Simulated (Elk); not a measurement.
# Cost against accuracy in the optics of CdF2

How far do the settings move the optical read-outs of CdF2?

Method: DFT, PBE, all-electron APW+lo, Dirac cores, scalar-relativistic bands, independent-particle optical response without local fields, in Elk 11.2.3 (patched build).

Most raw output is cut from this account.

### Step 1. Set-up

The structure is cubic, space group Fm-3m (No. 225). The conventional cell has a = 5.388 Å, b = 5.388 Å, c = 5.388 Å, α = 90.00°, β = 90.00°, γ = 90.00°. Cd has 8 F at 2.33 Å nearest. Nearest to F lie 4 Cd at 2.33 Å. Farther neighbours and most contacts between anions are not listed.

### Step 2. Ground state

First the ground state: is it a metal or has it a gap?

This step: DFT, PBE, all-electron APW+lo, Dirac cores, scalar-relativistic bands, ground state (Elk 11.2.3 (patched build)).

elk.in

```
tasks
  0
  120

xctype
  20

nempty
  14

lorbcnd
  .true.

rgkmax
  7.0

swidth
  0.0018375

maxscl
  100

epsengy
  1e-05

sppath
  './'

avec
  0.000000000000 5.090922179742 5.090922179742
  5.090922179742 0.000000000000 5.090922179742
  5.090922179742 5.090922179742 0.000000000000

atoms
  2
  'Cd.in'
  1
  0.000000000000 0.000000000000 0.000000000000   0.000 0.000 0.000
  'F.in'
  2
  0.750000000000 0.750000000000 0.750000000000   0.000 0.000 0.000
  0.250000000000 0.250000000000 0.250000000000   0.000 0.000 0.000

ngridk
  10 10 10
```

The run is started by

```console
$ OMP_NUM_THREADS=4 elk
```

Elapsed: 15 s, on 4 threads of Arm Neoverse V1, shared host; peak memory 0.11 GiB; 51 s of CPU time.

This step gave:

| Property | Result |
| --- | --- |
| total energy | -5796 Ha |
| Fermi energy | 1.244 eV |
| DOS at the Fermi level | 2.00e-9 states/eV/cell |
| gap on the k-mesh | 3.108 eV |
| direct gap on the mesh | 3.596 eV |

There is a gap, 3.11 eV on this mesh (points off the mesh can give less), so no carriers' term is needed.

### Step 3. Independent particles

The spectrum is a sum over vertical transitions between filled and empty bands at the fixed density, so many empty bands are needed.

This step: DFT, PBE, all-electron APW+lo, Dirac cores, scalar-relativistic bands, independent-particle optical response without local fields (Elk 11.2.3 (patched build)).

Edit elk.in of step 2 so:

```diff
@@ -1,4 +1,6 @@
 tasks
-  0
-  120
+  121
+
+optcomp
+  1 1
 
@@ -17,9 +19,7 @@
 swidth
-  0.0018375
+  0.0073499
 
-maxscl
-  100
-
-epsengy
-  1e-05
+wplot
+  400 100 0
+  0.0 0.80849
```

The run is started by

```console
$ OMP_NUM_THREADS=4 elk
```

Run time: 3.1 s. Hardware: 4 threads; peak memory 0.04 GiB.

Read-outs, printed or worked out from the files:

* electronic dielectric constant ε∞, mean over x, y and z (by symmetry where fewer were run): 2.813
* main peak of Im epsilon, first axis: 13.77 eV

The Im ε, E ∥ x has structure finer than the step of the table below, so its rows give means over 0.5 eV, whole bins alone (the curve runs from 0 to 21.9 eV). Peaks (eV: height): 10.45: 2.42, 12.49: 2.15, 13.75: 2.65, 17.66: 1.29, 20.85: 1.09.

Values under the direct gap are tails of Lorentzian lines. Table of Im ε, E ∥ x by photon energy; means over each step:

```csv
photon energy (eV),"Im ε, E ∥ x"
0.5,0.00453
1.0,0.00945
1.5,0.0153
2.0,0.0229
2.5,0.0342
3.0,0.0545
3.5,0.110
4.0,0.349
4.5,0.780
5.0,0.979
5.5,1.19
6.0,1.16
6.5,1.29
7.0,1.30
7.5,1.24
8.0,1.19
8.5,1.11
9.0,1.32
9.5,1.38
10.0,2.07
10.5,2.27
11.0,1.47
11.5,1.20
12.0,1.61
12.5,2.04
13.0,1.74
13.5,2.20
14.0,2.46
14.5,2.27
15.0,1.76
15.5,1.27
16.0,1.16
16.5,0.980
17.0,0.895
17.5,1.13
18.0,1.06
18.5,0.915
19.0,0.783
19.5,0.680
20.0,0.775
20.5,0.949
21.0,1.06
21.5,0.902
```

### Step 4. RPA with local fields

The induced potential is part of this response.

This step: DFT, PBE, all-electron APW+lo, Dirac cores, scalar-relativistic bands, RPA, optical limit (Elk 11.2.3 (patched build)).

Edit elk.in of step 3 so:

```diff
@@ -1,3 +1,9 @@
 tasks
-  121
+  320
+
+fxctype
+  1
+
+gmaxrf
+  2.2
```

The run is started by

```console
$ OMP_NUM_THREADS=4 elk
```

Elapsed: 9.4 min, on 4 threads; peak memory 0.13 GiB; 36 min of CPU time.

This step gave:

| Property | Result |
| --- | --- |
| electronic dielectric constant ε∞, mean over x, y and z (by symmetry where fewer were run) | 2.706 |
| main peak of Im epsilon, first axis | 10.44 eV |

The runs together. The Im ε by photon energy; read off at these points:

```csv
photon energy (eV),base run,RPA with local fields
0.00,0,-
0.50,0.00451,0.00447
1.00,0.00941,0.00934
1.50,0.0152,0.0151
2.00,0.0228,0.0226
2.50,0.0339,0.0337
3.00,0.0534,0.0532
3.50,0.103,0.103
4.00,0.382,0.380
4.50,0.815,0.809
5.00,0.952,0.955
5.50,1.21,1.21
5.67,1.36,1.37
6.00,1.06,1.07
6.33,1.38,1.40
6.50,1.32,1.34
7.00,1.33,1.35
7.50,1.18,1.21
8.00,1.19,1.22
8.50,1.09,1.10
9.00,1.37,1.40
9.50,1.37,1.44
10.00,2.15,2.19
10.50,2.39,2.43
11.00,1.44,1.45
11.50,1.19,1.16
12.00,1.62,1.52
12.50,2.14,2.03
13.00,1.68,1.44
13.50,2.13,1.83
13.75,2.65,2.33
13.81,2.63,2.33
14.00,2.45,2.19
14.50,2.35,2.06
15.00,1.77,1.55
15.50,1.25,1.10
16.00,1.17,1.02
16.50,0.964,0.831
17.00,0.903,0.698
17.50,1.16,0.786
18.00,1.04,0.822
18.50,0.921,0.796
19.00,0.796,0.823
19.50,0.670,0.621
20.00,0.781,0.673
20.50,0.952,0.794
21.00,1.07,0.919
21.50,0.868,0.762
```

ε∞ goes from 2.81 to 2.71 and the main peak, at 13.8 eV before, now lies at 10.4 eV (another peak of like height takes the lead), at 31 times the base run's time with the bands' step included (this step alone took 9.4 min, against 3.1 s).

### Step 5. ALDA kernel

ALDA on top of RPA lets exchange and correlation respond too.

This step: DFT, PBE, all-electron APW+lo, Dirac cores, scalar-relativistic bands, linear-response TDDFT with the ALDA kernel, optical limit (Elk 11.2.3 (patched build)).

Edit elk.in of step 4 so:

```diff
@@ -4,3 +4,3 @@
 fxctype
-  1
+  3
```

The run is started by

```console
$ OMP_NUM_THREADS=4 elk
```

Wall time 9.4 min (4 threads); peak memory 0.15 GiB.

Numbers from this step:

| Quantity | Value |
| --- | --- |
| electronic dielectric constant ε∞, mean over x, y and z (by symmetry where fewer were run) | 2.751 |
| main peak of Im epsilon, first axis | 10.43 eV |

The Im ε has structure finer than the step of the table below, so its rows give means over 0.5 eV, whole bins alone (the curve runs from 0.0550 to 21.9 eV). Peaks (eV: height): RPA with local fields 5.67: 1.37, 6.33: 1.40, 10.45: 2.45, 12.49: 2.04, 13.81: 2.33, 20.96: 0.925; ALDA kernel 5.67: 1.41, 6.33: 1.44, 10.45: 2.43, 12.49: 2.07, 13.81: 2.42, 17.66: 1.05, 20.90: 0.982.

The runs together. Im ε against photon energy; means over each step:

```csv
photon energy (eV),RPA with local fields,ALDA kernel
0.5,0.00449,0.00460
1.0,0.00937,0.00962
1.5,0.0152,0.0156
2.0,0.0228,0.0234
2.5,0.0340,0.0349
3.0,0.0542,0.0557
3.5,0.110,0.113
4.0,0.347,0.358
4.5,0.776,0.804
5.0,0.981,1.01
5.5,1.20,1.24
6.0,1.18,1.20
6.5,1.31,1.33
7.0,1.32,1.34
7.5,1.27,1.29
8.0,1.22,1.24
8.5,1.12,1.16
9.0,1.34,1.38
9.5,1.44,1.46
10.0,2.11,2.13
10.5,2.31,2.29
11.0,1.48,1.46
11.5,1.18,1.18
12.0,1.51,1.54
12.5,1.92,1.96
13.0,1.51,1.57
13.5,1.89,1.98
14.0,2.19,2.26
14.5,1.99,2.07
15.0,1.54,1.62
15.5,1.11,1.16
16.0,1.01,1.05
16.5,0.841,0.878
17.0,0.691,0.757
17.5,0.786,0.914
18.0,0.829,0.893
18.5,0.799,0.779
19.0,0.796,0.696
19.5,0.633,0.612
20.0,0.671,0.690
20.5,0.792,0.843
21.0,0.905,0.957
21.5,0.792,0.834
```

Against “RPA with local fields”: ε∞ goes from 2.71 to 2.75 and the main peak stays at 10.4 eV, at about the same cost with the bands' step included (this step alone took 9.4 min, against 9.4 min).

### Step 6. The ladder

Times include the step that made the bands; memory is that of the last step alone.

Times are for 4 threads of Arm Neoverse V1, shared host. Results by setting:

```csv
no.,run,"main peak of Im epsilon, first axis (eV)","electronic dielectric constant ε∞, mean over x, y and z (by symmetry where fewer were run)",time,memory (GiB)
1,independent particles,13.77,2.813,19 s,0.04
2,RPA with local fields,10.44,2.706,9.7 min,0.13
3,ALDA kernel,10.43,2.751,9.6 min,0.15
```

### Step 7. Summary of results

```json
{
 "electronic dielectric constant ε∞, mean over x, y and z (by symmetry where fewer were run) (independent particles)": "2.81",
 "main peak of Im epsilon, first axis": "13.8 eV"
}
```

ε∞ moves most in “RPA with local fields” (-4 %) and “ALDA kernel, local fields included” (-2 %). On the mesh the gap is 3.11 eV and the least direct gap 3.60 eV, so on this mesh the band edges lie at different points. In the base spectrum excitons and phonon-assisted transitions are missing, and so are local fields; PBE gaps are as a rule too small, which pulls the onset down and ε∞ up. The sum runs over mesh points, so small or evenly spaced maxima can still be ripples of the mesh.

[Machine, clock and banner lines and Python warnings are left out of the logs.]

[Logs are printed without paths, hosts, clocks, repeated set-up lines and the standing remarks that a program may print on its own settings, such as how far it seeks lower states.]

[Hosts, paths, dates, database ids (printed as entryN), source tags and the programs' standing remarks are cut or masked in the printed files.]
